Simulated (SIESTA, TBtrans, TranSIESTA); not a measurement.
# Green-function transport: point contact of two Rh(111) tips, apexes (Rh and Rh) 3.06 Å apart as built, 3 x 3 cell (relaxed at zero bias, lead layers held), part 3 of 4

The experiment to be met: low-temperature conductance histograms of Rh, Pd, Ir and Pt show a single peak, centred between 1.5 and 2.5 G0, taken as a one-atom contact (Quantum properties of atomic-sized conductors (review, 2002), arXiv cond-mat/0208239). Which level of theory is enough for the transmission of point contact of two Rh(111) tips, apexes (Rh and Rh) 3.06 Å apart as built, 3 x 3 cell (relaxed at zero bias, lead layers held)? The current runs along the third cell vector; the first and last atoms are layers of the leads.

SIESTA 5.4.2, TBtrans 5.4.2 and TranSIESTA 5.4.2; PBE, numerical atomic orbitals (SZP), PseudoDojo norm-conserving files converted to PSML; other levels are named step by step (the session's first sound run).

So far, conductance (G₀): step 5 (transmission at zero bias, case PBE, SZP, periodic) 1.17; step 7 (case basis SZ) 0.996. Also open channels of the lead: step 5 14.6.

## 8. The junction at zero bias, case basis DZP

This step: PBE, numerical atomic orbitals (DZP), PseudoDojo norm-conserving files converted to PSML; periodic run of the junction (SIESTA 5.4.2).

Changed here: basis DZP. A smaller basis is cheaper as a rule and a larger one more complete; the conductance shows what that is worth. The electrode was run again at this level first.

Contents of DEV.fdf:

```
SystemLabel DEV
NumberOfAtoms 71
NumberOfSpecies 1
%block ChemicalSpeciesLabel
  1 45 Rh
%endblock ChemicalSpeciesLabel
LatticeConstant 1.0 Ang
%block LatticeVectors
  8.124657 0.000000 0.000000
  4.062328 7.036159 0.000000
  0.000000 0.000000 24.951390
%endblock LatticeVectors
AtomicCoordinatesFormat Ang
%block AtomicCoordinatesAndAtomicSpecies
  0.000000 0.000000 1.105626 1
  1.354109 2.345386 1.105626 1
  2.708219 4.690773 1.105626 1
  2.708219 0.000000 1.105626 1
  4.062328 2.345386 1.105626 1
  5.416438 4.690773 1.105626 1
  5.416438 0.000000 1.105626 1
  6.770547 2.345386 1.105626 1
  8.124657 4.690773 1.105626 1
  1.354109 0.781795 3.316877 1
  2.708219 3.127182 3.316877 1
  4.062328 5.472568 3.316877 1
  4.062328 0.781795 3.316877 1
  5.416438 3.127182 3.316877 1
  6.770547 5.472568 3.316877 1
  6.770547 0.781795 3.316877 1
  8.124657 3.127182 3.316877 1
  9.478766 5.472568 3.316877 1
  2.708219 1.563591 5.528129 1
  4.062328 3.908977 5.528129 1
  5.416438 6.254364 5.528129 1
  5.416438 1.563591 5.528129 1
  6.770547 3.908977 5.528129 1
  8.124657 6.254364 5.528129 1
  8.124657 1.563591 5.528129 1
  9.478766 3.908977 5.528129 1
  10.832876 6.254364 5.528129 1
  5.417059 4.625603 7.664321 1
  4.116056 2.376406 7.660612 1
  6.714419 2.378509 7.664321 1
  5.419316 3.128844 9.729581 1
  5.417550 3.127825 13.018813 1
  5.416756 4.631607 15.086708 1
  4.114894 2.375737 15.084029 1
  6.719465 2.375258 15.086710 1
  2.708219 1.563591 17.212010 1
  4.062328 3.908977 17.212010 1
  5.416438 6.254364 17.212010 1
  5.416438 1.563591 17.212010 1
  6.770547 3.908977 17.212010 1
  8.124657 6.254364 17.212010 1
  8.124657 1.563591 17.212010 1
  9.478766 3.908977 17.212010 1
  10.832876 6.254364 17.212010 1
  0.000000 0.000000 19.423261 1
  1.354109 2.345386 19.423261 1
  2.708219 4.690773 19.423261 1
  2.708219 0.000000 19.423261 1
  4.062328 2.345386 19.423261 1
  5.416438 4.690773 19.423261 1
  5.416438 0.000000 19.423261 1
  6.770547 2.345386 19.423261 1
  8.124657 4.690773 19.423261 1
  1.354109 0.781795 21.634513 1
  2.708219 3.127182 21.634513 1
  4.062328 5.472568 21.634513 1
  4.062328 0.781795 21.634513 1
  5.416438 3.127182 21.634513 1
  6.770547 5.472568 21.634513 1
  6.770547 0.781795 21.634513 1
  8.124657 3.127182 21.634513 1
  9.478766 5.472568 21.634513 1
  2.708219 1.563591 23.845764 1
  4.062328 3.908977 23.845764 1
  5.416438 6.254364 23.845764 1
  5.416438 1.563591 23.845764 1
  6.770547 3.908977 23.845764 1
  8.124657 6.254364 23.845764 1
  8.124657 1.563591 23.845764 1
  9.478766 3.908977 23.845764 1
  10.832876 6.254364 23.845764 1
%endblock AtomicCoordinatesAndAtomicSpecies
XC.Functional GGA
XC.Authors PBE
PAO.BasisSize DZP
PAO.EnergyShift 0.01 Ry
PAO.SplitNorm 0.15
Mesh.Cutoff 300 Ry
ElectronicTemperature 300 K
Spin non-polarized
MaxSCFIterations 200
SCF.MustConverge true
SCF.DM.Tolerance 0.0001
SCF.H.Tolerance 0.001 eV
SCF.Mixer.Method Pulay
SCF.Mixer.Weight 0.05
SCF.Mixer.History 10
WriteMullikenPop 1
%block kgrid.MonkhorstPack
  4 0 0 0.0
  0 4 0 0.0
  0 0 2 0.0
%endblock kgrid.MonkhorstPack
%block TS.Elecs
  Left
  Right
%endblock TS.Elecs
%block TS.Elec.Left
  HS ELEC.TSHS
  chemical-potential Left
  semi-inf-direction -A3
  electrode-position 1
  bulk false
  Eta 0.0001 eV
  Out-of-core true
  tbt.Out-of-core false
%endblock TS.Elec.Left
%block TS.Elec.Right
  HS ELEC.TSHS
  chemical-potential Right
  semi-inf-direction +A3
  electrode-position end -1
  bulk false
  Eta 0.0001 eV
  Out-of-core true
  tbt.Out-of-core false
%endblock TS.Elec.Right
%block TS.ChemPots
  Left
  Right
%endblock TS.ChemPots
%block TS.ChemPot.Left
  mu V/2
  contour.eq
    begin
      C-Left
      T-Left
    end
%endblock TS.ChemPot.Left
%block TS.Contour.C-Left
  part circle
  from -100.0 eV + V/2 to -10 kT + V/2
  points 40
  method g-legendre
%endblock TS.Contour.C-Left
%block TS.Contour.T-Left
  part tail
  from prev to inf
  points 10
  method g-fermi
%endblock TS.Contour.T-Left
%block TS.ChemPot.Right
  mu -V/2
  contour.eq
    begin
      C-Right
      T-Right
    end
%endblock TS.ChemPot.Right
%block TS.Contour.C-Right
  part circle
  from -100.0 eV - V/2 to -10 kT - V/2
  points 40
  method g-legendre
%endblock TS.Contour.C-Right
%block TS.Contour.T-Right
  part tail
  from prev to inf
  points 10
  method g-fermi
%endblock TS.Contour.T-Right
TS.Elecs.Neglect.Principal true
TS.Contours.Eq.Pole 2.5 eV
%block TS.Contours.nEq
  neq
%endblock TS.Contours.nEq
%block TS.Contour.nEq.neq
  part line
  from -|V|/2 - 5 kT to |V|/2 + 5 kT
  delta 0.02 eV
  method mid-rule
%endblock TS.Contour.nEq.neq
SaveElectrostaticPotential true
DM.UseSaveDM true
SolutionMethod diagon
TS.HS.Save true
```

The run is started by

```bash
OMP_NUM_THREADS=1 mpirun -n 8 siesta DEV.fdf > dzp.scf0.out
```

Log:

```text
[...]
initatomlists: Number of atoms, orbitals, and projectors:     71  1349  1278
siesta: k-grid: Number of k-points = 23
Attempting to read DM from file... Failed...
InitMesh: MESH = 80 x 80 x 270 = 1728000
[...]
iscf     Eharris(eV)        E_KS(eV)     FreeEng(eV)     dDmax    Ef(eV) dHmax(eV)
[...]
scf:   34  -226508.413567  -226508.413563  -226508.646138  0.000040 -3.618513  0.002158
   scf:   35  -226508.413573  -226508.413568  -226508.646138  0.000049 -3.618566  0.001982
   scf:   36  -226508.413571  -226508.413570  -226508.646139  0.000095 -3.618763  0.001147
   scf:   37  -226508.413572  -226508.413571  -226508.646140  0.000074 -3.618964  0.000365
[...]
SCF Convergence by DM+H criterion
max |DM_out - DM_in|         :     0.0000738392
max |H_out - H_in|      (eV) :     0.0003649924
SCF cycle converged after 37 iterations
siesta:         Total = -226508.413571
siesta:         Fermi =      -3.618964
dhscf: Vacuum level (max, mean) =    1.012820    0.821269 eV
Job completed
```

Wall time 22 min (8 MPI ranks of Arm Neoverse V2, shared host); peak memory 2.5 GiB.

The largest force on an atom between the electrode layers is 0.64 eV/Å; atoms there that the relaxation held count too.

## 9. Transmission at zero bias, case basis DZP

This step: PBE, numerical atomic orbitals (DZP), PseudoDojo norm-conserving files converted to PSML; Hamiltonian of the periodic cell between leads' self-energies (TBtrans 5.4.2).

Contents of TBT.fdf:

```
TS.Voltage 0 eV
TBT.HS DEV.TSHS
%block TBT.k
  4 0 0 0.0
  0 4 0 0.0
  0 0 1 0.0
%endblock TBT.k
%block TBT.Contour.line
  from -1.02 eV to 1.02 eV
  delta 0.04 eV
  method mid-rule
%endblock TBT.Contour.line
TBT.T.Bulk true
TBT.DOS.Gf true
TBT.T.Eig 5
TBT.Elecs.Eta 0.0001 eV
%include DEV.fdf
```

The run is started by

```bash
OMP_NUM_THREADS=1 mpirun -n 8 tbtrans TBT.fdf > dzp.tbt0.out
```

Log:

```text
[set-up: chosen lines alone; mixer, timer, moment and ruler lines and repeats of a warning are left out throughout]
                           *  WELCOME TO TBtrans  *
reinit: Reading from file TBT.fdf
reinit: System Label: DEV
tbt: Number of transport k-points = 10
tbt: Electronic temperature (reference)             =  300.0000 K
tbt: No applied bias
tbt:           >> Electrodes <<
tbt: >> Left
tbt:   Chemical shift                               =    0.000000 eV
tbt:   Electronic temperature                       =  300.000000 K
[...]
tbt:   Electronic temperature                       =  300.000000 K
tbt:   Electrode self-energy imaginary Eta          =  0.1000E-03 eV
ts:              >> TBtrans contour <<
 Left principal cell is perfect!
 Right principal cell is perfect!
Region (17): [A]-device
  [ 28 -- 44 ]
  [ 1 -- 27 ]
  [ 28 -- 32 ]
  [ 45 -- 71 ]
  [ 32 -- 44 ]
Region (2): [TRI] device region
tbt: [memory] sum of electrode and sparse: 62.438 MB
tbt: Estimated file size of DEV.TBT.nc: 2.653 MB
[...]
Currents (ensure entire Fermi function window):
Left -> Right, V [V] / I [A]:  0.00000     V /  0.00000     A
Left -> Right, V [V] / P [W]:  0.00000     V /  0.00000     W
```

The job ended after 13 min (8 MPI ranks; peak memory 1.4 GiB).

One spin. Table of transmission by energy, zero at the Fermi level:

energy (eV), transmission and a bar from the least value:
```
   -1.000       0.98 #
   -0.920       1.03 ##
   -0.880       1.02 ##
   -0.800       0.99 ##
   -0.720       0.91 
   -0.640       1.11 ####
   -0.600       1.06 ###
   -0.520       0.96 #
   -0.440       1.04 ##
   -0.360       1.13 ####
   -0.320       1.17 #####
   -0.240       0.94 #
   -0.160       1.03 ##
   -0.120       1.06 ###
   -0.040       1.02 ##
    0.000       1.10 ####
    0.040       1.15 #####
    0.120       1.52 ###########
    0.160       1.62 #############
    0.240       2.00 ####################
    0.320       2.53 ##############################
    0.360       2.51 ##############################
    0.440       2.24 #########################
    0.520       1.32 ########
    0.600       1.08 ###
    0.640       1.06 ###
    0.720       1.04 ##
    0.800       1.00 ##
    0.880       0.93 #
    0.920       0.92 
    1.000       0.90
```

The conductance is 1.12 G0, 4.2 % under that of the case PBE, SZP, periodic. The largest eigenchannels at the Fermi level pass 0.82, 0.18 and 0.091 (means over the transverse mesh).

## 10. The junction at zero bias, case functional LDA

This step: LDA, numerical atomic orbitals (SZP), PseudoDojo norm-conserving files converted to PSML; periodic run of the junction (SIESTA 5.4.2).

Changed here: functional LDA. The functional moves the levels of the channel against the Fermi level. The electrode was run again at this level first.

Edit DEV.fdf of step 8 so:

```diff
@@ -86,5 +86,5 @@
 %endblock AtomicCoordinatesAndAtomicSpecies
-XC.Functional GGA
-XC.Authors PBE
-PAO.BasisSize DZP
+XC.Functional LDA
+XC.Authors PW92
+PAO.BasisSize SZP
 PAO.EnergyShift 0.01 Ry
```

The run is started by

```bash
OMP_NUM_THREADS=1 mpirun -n 8 siesta DEV.fdf > lda.scf0.out
```

Log:

```text
[...]
initatomlists: Number of atoms, orbitals, and projectors:     71   923  1278
siesta: k-grid: Number of k-points = 23
Attempting to read DM from file... Failed...
InitMesh: MESH = 80 x 80 x 270 = 1728000
[...]
iscf     Eharris(eV)        E_KS(eV)     FreeEng(eV)     dDmax    Ef(eV) dHmax(eV)
[...]
scf:   29  -226551.285686  -226551.285694  -226551.516941  0.000136 -3.896198  0.002382
   scf:   30  -226551.285691  -226551.285693  -226551.516941  0.000019 -3.896238  0.001241
   scf:   31  -226551.285683  -226551.285688  -226551.516942  0.000019 -3.896308  0.001060
   scf:   32  -226551.285687  -226551.285687  -226551.516942  0.000017 -3.896306  0.000821
[...]
SCF Convergence by DM+H criterion
max |DM_out - DM_in|         :     0.0000167245
max |H_out - H_in|      (eV) :     0.0008205423
SCF cycle converged after 32 iterations
siesta:         Total = -226551.285687
siesta:         Fermi =      -3.896306
dhscf: Vacuum level (max, mean) =    1.154406    0.915165 eV
Job completed
```

Wall time 7.7 min (8 MPI ranks); peak memory 2.2 GiB.

The largest force on an atom between the electrode layers is 1.0 eV/Å; atoms there that the relaxation held count too.

## 11. Transmission at zero bias, case functional LDA

This step: LDA, numerical atomic orbitals (SZP), PseudoDojo norm-conserving files converted to PSML; Hamiltonian of the periodic cell between leads' self-energies (TBtrans 5.4.2).

TBT.fdf is that of step 9.

The run is started by

```bash
OMP_NUM_THREADS=1 mpirun -n 8 tbtrans TBT.fdf > lda.tbt0.out
```

Log:

```text
[set-up: chosen lines alone; mixer, timer, moment and ruler lines and repeats of a warning are left out throughout]
                           *  WELCOME TO TBtrans  *
reinit: Reading from file TBT.fdf
reinit: System Label: DEV
tbt: Number of transport k-points = 10
tbt: Electronic temperature (reference)             =  300.0000 K
tbt: No applied bias
tbt:           >> Electrodes <<
tbt: >> Left
tbt:   Chemical shift                               =    0.000000 eV
tbt:   Electronic temperature                       =  300.000000 K
[...]
tbt:   Electronic temperature                       =  300.000000 K
tbt:   Electrode self-energy imaginary Eta          =  0.1000E-03 eV
ts:              >> TBtrans contour <<
 Left principal cell is perfect!
 Right principal cell is perfect!
Region (17): [A]-device
  [ 28 -- 44 ]
  [ 1 -- 27 ]
  [ 28 -- 32 ]
  [ 45 -- 71 ]
  [ 32 -- 44 ]
Region (2): [TRI] device region
tbt: [memory] sum of electrode and sparse: 33.477 MB
tbt: Estimated file size of DEV.TBT.nc: 1.822 MB
[...]
Currents (ensure entire Fermi function window):
Left -> Right, V [V] / I [A]:  0.00000     V /  0.00000     A
Left -> Right, V [V] / P [W]:  0.00000     V /  0.00000     W
```

Elapsed: 4.4 min, on 8 MPI ranks; peak memory 0.84 GiB.

One spin. Transmission against energy, zero at the Fermi level:

| energy (eV) | transmission |
| --- | --- |
| -1.000 | 0.923 |
| -0.920 | 1.01 |
| -0.880 | 1.01 |
| -0.800 | 0.990 |
| -0.720 | 0.894 |
| -0.640 | 1.12 |
| -0.600 | 1.07 |
| -0.520 | 0.945 |
| -0.440 | 1.00 |
| -0.360 | 1.22 |
| -0.320 | 1.31 |
| -0.280 | 1.32 |
| -0.240 | 1.17 |
| -0.160 | 1.13 |
| -0.120 | 1.13 |
| -0.040 | 1.06 |
| 0.000 | 1.14 |
| 0.040 | 1.22 |
| 0.120 | 1.62 |
| 0.160 | 1.71 |
| 0.240 | 2.25 |
| 0.320 | 2.59 |
| 0.360 | 2.52 |
| 0.440 | 2.08 |
| 0.520 | 1.27 |
| 0.600 | 1.07 |
| 0.640 | 1.06 |
| 0.720 | 1.03 |
| 0.800 | 0.958 |
| 0.880 | 0.940 |
| 0.920 | 0.931 |
| 1.000 | 0.926 |

The conductance is 1.17 G0, within 0.5 % of that of the case PBE, SZP, periodic. The largest eigenchannels at the Fermi level pass 0.85, 0.20 and 0.083 (means over the transverse mesh).

## 12. Transmission at zero bias, case transverse k mesh 1×1

This step: PBE, numerical atomic orbitals (SZP), PseudoDojo norm-conserving files converted to PSML; Hamiltonian of the periodic cell between leads' self-energies (TBtrans 5.4.2).

Changed here: transverse k mesh 1×1. Tunnelling and scattering vary across the zone, so the transverse mesh is tested.

Edit TBT.fdf of step 11 so:

```diff
@@ -3,4 +3,4 @@
 %block TBT.k
-  4 0 0 0.0
-  0 4 0 0.0
+  1 0 0 0.0
+  0 1 0 0.0
   0 0 1 0.0
```

The run is started by

```bash
OMP_NUM_THREADS=1 mpirun -n 8 tbtrans TBT.fdf > gamma.tbt0.out
```

Log:

```text
[set-up: chosen lines alone; mixer, timer, moment and ruler lines and repeats of a warning are left out throughout]
                           *  WELCOME TO TBtrans  *
reinit: Reading from file TBT.fdf
reinit: System Label: DEV
tbt: Number of transport k-points = 1
tbt: Electronic temperature (reference)             =  300.0000 K
tbt: No applied bias
tbt:           >> Electrodes <<
tbt: >> Left
tbt:   Chemical shift                               =    0.000000 eV
tbt:   Electronic temperature                       =  300.000000 K
[...]
tbt:   Electronic temperature                       =  300.000000 K
tbt:   Electrode self-energy imaginary Eta          =  0.1000E-03 eV
ts:              >> TBtrans contour <<
 Left principal cell is perfect!
 Right principal cell is perfect!
Region (17): [A]-device
  [ 28 -- 44 ]
  [ 1 -- 27 ]
  [ 28 -- 32 ]
  [ 45 -- 71 ]
  [ 32 -- 44 ]
Region (2): [TRI] device region
tbt: [memory] sum of electrode and sparse: 34.107 MB
tbt: Estimated file size of DEV.TBT.nc: 195.805 kB
[...]
Currents (ensure entire Fermi function window):
Left -> Right, V [V] / I [A]:  0.00000     V /  0.00000     A
Left -> Right, V [V] / P [W]:  0.00000     V /  0.00000     W
```

It took 28 s on 8 MPI ranks; peak memory 0.85 GiB.

One spin. The transmission by energy, zero at the Fermi level:

| energy (eV) | transmission |
| --- | --- |
| -1.000 | 0.488 |
| -0.920 | 0.909 |
| -0.800 | 0.461 |
| -0.720 | 0.308 |
| -0.600 | 0.222 |
| -0.520 | 0.766 |
| -0.440 | 0.821 |
| -0.320 | 1.53 |
| -0.240 | 0.639 |
| -0.160 | 0.862 |
| -0.040 | 0.824 |
| 0.000 | 0.932 |
| 0.040 | 1.00 |
| 0.160 | 1.28 |
| 0.240 | 1.69 |
| 0.320 | 2.42 |
| 0.400 | 2.99 |
| 0.440 | 2.97 |
| 0.520 | 2.66 |
| 0.600 | 1.24 |
| 0.720 | 0.875 |
| 0.800 | 0.387 |
| 0.920 | 0.119 |
| 1.000 | 0.388 |

The conductance is 0.940 G0, 19 % under that of the case PBE, SZP, periodic. The largest eigenchannels at the Fermi level pass 0.75, 0.092 and 0.090.

## 13. Self-consistent junction, 0 V

This step: PBE, numerical atomic orbitals (SZP), PseudoDojo norm-conserving files converted to PSML; open system by non-equilibrium Green functions (TranSIESTA 5.4.2).

Changed here: open boundaries. A periodic run needs no contour and no self-energies in its cycle; at zero bias it agrees with the open one where the leads screen well.

Edit DEV.fdf of step 10 so:

```diff
@@ -86,4 +86,4 @@
 %endblock AtomicCoordinatesAndAtomicSpecies
-XC.Functional LDA
-XC.Authors PW92
+XC.Functional GGA
+XC.Authors PBE
 PAO.BasisSize SZP
@@ -96,4 +96,6 @@
 SCF.MustConverge true
-SCF.DM.Tolerance 0.0001
-SCF.H.Tolerance 0.001 eV
+SCF.DM.Tolerance 0.002
+SCF.H.Tolerance 0.03 eV
+TS.SCF.DM.Tolerance 0.0001
+TS.SCF.H.Tolerance 2.205e-04 Ry
 SCF.Mixer.Method Pulay
@@ -188,3 +190,5 @@
 DM.UseSaveDM true
-SolutionMethod diagon
-TS.HS.Save true
+SolutionMethod transiesta
+TS.Voltage 0 eV
+TS.SCF.dQ.Converge false
+TS.Contours.nEq.Eta 0.005 eV
```

The run is started by

```bash
OMP_NUM_THREADS=1 mpirun -n 8 siesta DEV.fdf > open.scf0.out
```

Log:

```text
[...]
initatomlists: Number of atoms, orbitals, and projectors:     71   923  1278
siesta: k-grid: Number of k-points = 23
ts: Voltage                                         =    0.0000 Volts
Attempting to read DM, EDM from TSDE file... Failed...
Attempting to read DM from file... Failed...
InitMesh: MESH = 80 x 80 x 270 = 1728000
[...]
iscf     Eharris(eV)        E_KS(eV)     FreeEng(eV)     dDmax    Ef(eV) dHmax(eV)
[...]
ts-scf:   10  -226528.323971  -226529.703257  -226529.703257  0.004683 -4.330833  0.406193
ts-q:   287.788   457.971     1.885   457.706     1.782  0.229E+01
ts-scf:   11  -226525.765866  -226527.924092  -226527.924092  0.005857 -4.330833  0.220637
ts-q:   287.587   457.834     1.883   457.568     1.796  0.182E+01
ts-scf:   12  -226522.897735  -226525.632513  -226525.632513  0.007021 -4.330833  0.120030
ts-q:   287.556   457.809     1.882   457.540     1.799  0.174E+01
ts-scf:   13  -226524.751087  -226525.229570  -226525.229570  
[...]
Total charge                  [Q]  :   1208.02946
Excess charge                [dQ]  :  1.02946E+00
siesta:         Total = -226498.626767
siesta:         Fermi =      -4.330833
dhscf: Vacuum level (max, mean) =   -0.043068   -0.344790 eV
Job completed
```

Wall time 13 min (8 MPI ranks); peak memory 2.5 GiB.

The run finished with changed settings (negf = true); it serves as a test.

The cycle met its tolerances with 1.0 electrons too many, so this case is not a sound solution and its transmission is not used. The charge balance is the check that shows it.

(Continued in part 4 of 4.)

[Logs are printed without paths, hosts, clocks, repeated set-up lines and the standing remarks that a program may print on its own settings, such as how far it seeks lower states.]

[Hosts, paths, dates, database ids (printed as entryN), source tags and the programs' standing remarks are cut or masked in the printed files.]

[The hand estimate by Mott's formula is printed only where it lies within 25 % of the full integral.]
